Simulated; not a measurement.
## BeSe (F-43m): vibrational entropy S against temperature, fitted and tested on a withheld row

The database entry behind the starting cell differs from later determinations by our own check (about 1.3 % short), so it need not match the best structure at ambient conditions.

System: BeSe (F-43m), 1 Be and 1 Se in the cell. Cell as run: a = 3.593, b = 3.593, c = 3.593 Å, angles 60.0, 60.0, 60.0°, 2 atoms. From the study “Lattice dynamics of BeSe (F-43m)”.

Method: DFT LDA, scalar-relativistic, plane waves, PAW; PAW set soft_1. Settings shared by all rows: cutoff 420 eV, 12×12×12 k-mesh, 4×4×4 q-mesh, fixed occupations, PAW set soft 1. The program's warnings: phonon interpolation lacks quadrupole term. Without the field, the optical modes at Γ form one degenerate level at 522 cm⁻¹. With the macroscopic field of the longitudinal modes the top of the zone-centre spectrum lies at 582 cm⁻¹, against 522 cm⁻¹ without it. These are harmonic frequencies at zero temperature: anharmonic shifts, linewidths and thermal expansion are left out.

Harmonic thermodynamic functions per atom, from the density of states. Interpolated from a 4×4×4 q mesh.

Results; the value marked ? is withheld:

```tsv
temperature (K)	vibrational entropy S (J/mol-atom/K)
0	0.00
50	1.46
100	5.83
200	14.23
300	21.37
400	?
500	32.21
600	36.40
700	40.02
800	43.20
900	46.04
1000	48.59
```

**Question.** What vibrational entropy S should the row at temperature = 400 K hold? Fit a suitable law to the other rows.

**Law.** At high temperature the harmonic entropy is S = 3R [ln(T/θ₀) + 1] + b/T², with kθ₀ the geometric mean of ħω, so S − 3R ln T is a straight line in 1/T² (3R = 24.943 J/(mol K), T in K). Only rows from 300 K up are used. In symbols, S − 3R ln T = c0 + c1 (10⁴/T²), with vibrational entropy S in J/mol-atom/K.

**Fit.** Least squares on 7 rows: the means are 0.0338953 for 10⁴/T² and -123.02 for S − 3R ln T; the sums about the means are Sxx = 0.00758787 and Sxy = 0.20994. So c1 = Sxy/Sxx = 27.6679 and c0 = -123.02 − c1 × 0.0338953 = -123.957.

```tsv
temperature (K)	10⁴/T²	S − 3R ln T	computed	fit	computed − fit
300	0.11111	-120.9017	21.37	21.389	-0.019
500	0.04	-122.8035	32.21	32.163	0.047
600	0.027778	-123.1612	36.40	36.373	0.027
700	0.020408	-123.3862	40.02	40.014	0.006
800	0.015625	-123.5369	43.20	43.212	-0.012
900	0.012346	-123.6349	46.04	46.059	-0.019
1000	0.01	-123.7129	48.59	48.623	-0.033
```

The intercept is 3R (1 − ln θ₀), so θ₀ = exp(1 − c0/3R) = 391 K, or 272 cm⁻¹.

**Prediction.** At temperature = 400 K, 10⁴/T² = 0.0625, the fit gives S − 3R ln T = -122.2278, so the law predicts 27.220 J/mol-atom/K. The computed value is 27.28 J/mol-atom/K, 0.060 above the prediction (0.2 % of it). The row lies between fitted rows, so this is an interpolation.

Cost of the run (DFPT phonons, LDA, BeSe, 2 atoms, k-mesh 12×12×12, cutoff 420 eV, q-mesh 4×4×4): 1.8 min of wall time on 4 threads of AMD EPYC 7R13 (Zen 3), shared host.

[Logs are printed without paths, hosts, clocks, repeated set-up lines and the standing remarks that a program may print on its own settings, such as how far it seeks lower states.]

[Hosts, paths, dates, database ids (printed as entryN), source tags and the programs' standing remarks are cut or masked in the printed files.]
